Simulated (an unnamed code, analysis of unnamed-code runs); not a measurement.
Records of electronic-structure calculations.

NiWO4 (P2/c): a line between two O sites for an added hole. The cell holds 48 atoms: 8 Ni, 8 W and 32 O. Cell: a = 8.792 Å, b = 8.776 Å, c = 8.792 Å, α = 117.0°, β = 99.8°, γ = 112.1°. It derives from NiWO4 (space group P2/c). Nearest the centre at fractional (0.686, 0.625, 0.561): O28 at 1.31 Å, O31 at 1.31 Å, Ni4 at 1.63 Å, Ni5 at 2.44 Å, O22 at 2.46 Å, O20 at 2.46 Å, Ni8 at 2.50 Å, O40 at 2.55 Å. The cell carries charge +1. The calculation used plane-wave PAW DFT, PBEsol+U; relaxation of all atoms of a supercell at fixed charge in a uniform background; PAW set soft_1 (and 3 further levels or steps) in the unnamed code and analysis of the unnamed code runs 0.2.0, with cutoff 420 eV, 1×1×1 k-mesh, smearing width 0.01 eV, sites (30, 27), host order antiferromagnetic in the unit cell, high spin, PAW set soft 1, cell from the host's, relaxed in a run of its own, Hubbard terms Ni d U_eff 5 eV; O p U_eff 6 eV in one of its runs. The barrier forward is 0.55 eV and the barrier backward is 0.55 eV. The distance of the two sites without the carrier is 2.69 Å and the carrier at the midpoint is on one site. It took 14 runs, 5.3 min in all on 8 threads of Arm Neoverse V2, shared host (the runs of this entry). On this line the hole must cross 0.55 eV to hop 2.69 Å; both ends have the same energy within 0.005 eV. At the midpoint the lowest state found keeps the carrier on one site, so the two localised curves cross in a cusp. This suggests weak coupling and a hop slower than the barrier alone implies, though U itself penalises the shared state. The cell carries charge +1 in a uniform background. The run is spin-polarised, with a total moment of 1.00 μB a cell (absolute 16.58). One k-point samples the zone, so gaps and level spacings can miss the band edges. A straight line need not be the lowest path, so the true barrier at this U can be lower, or higher if the ends can still break their symmetry. The magnetic order was assumed and need not be the ground state. The total moment is locked, so a carrier of the other spin direction was not tried. What this leaves open: sampling at the zone centre alone can move energies of charged and open-shell states by tenths of an eV or more in cells of this size; the images are only 8.8 Å apart; gap and trapping depend on the U chosen (Ni d 5.0 eV, O p 6.0 eV); spin–orbit coupling, which can matter with heavy atoms, is left out.

[Hosts, paths, dates, database ids (printed as entryN), source tags and the programs' standing remarks are cut or masked in the printed files.]
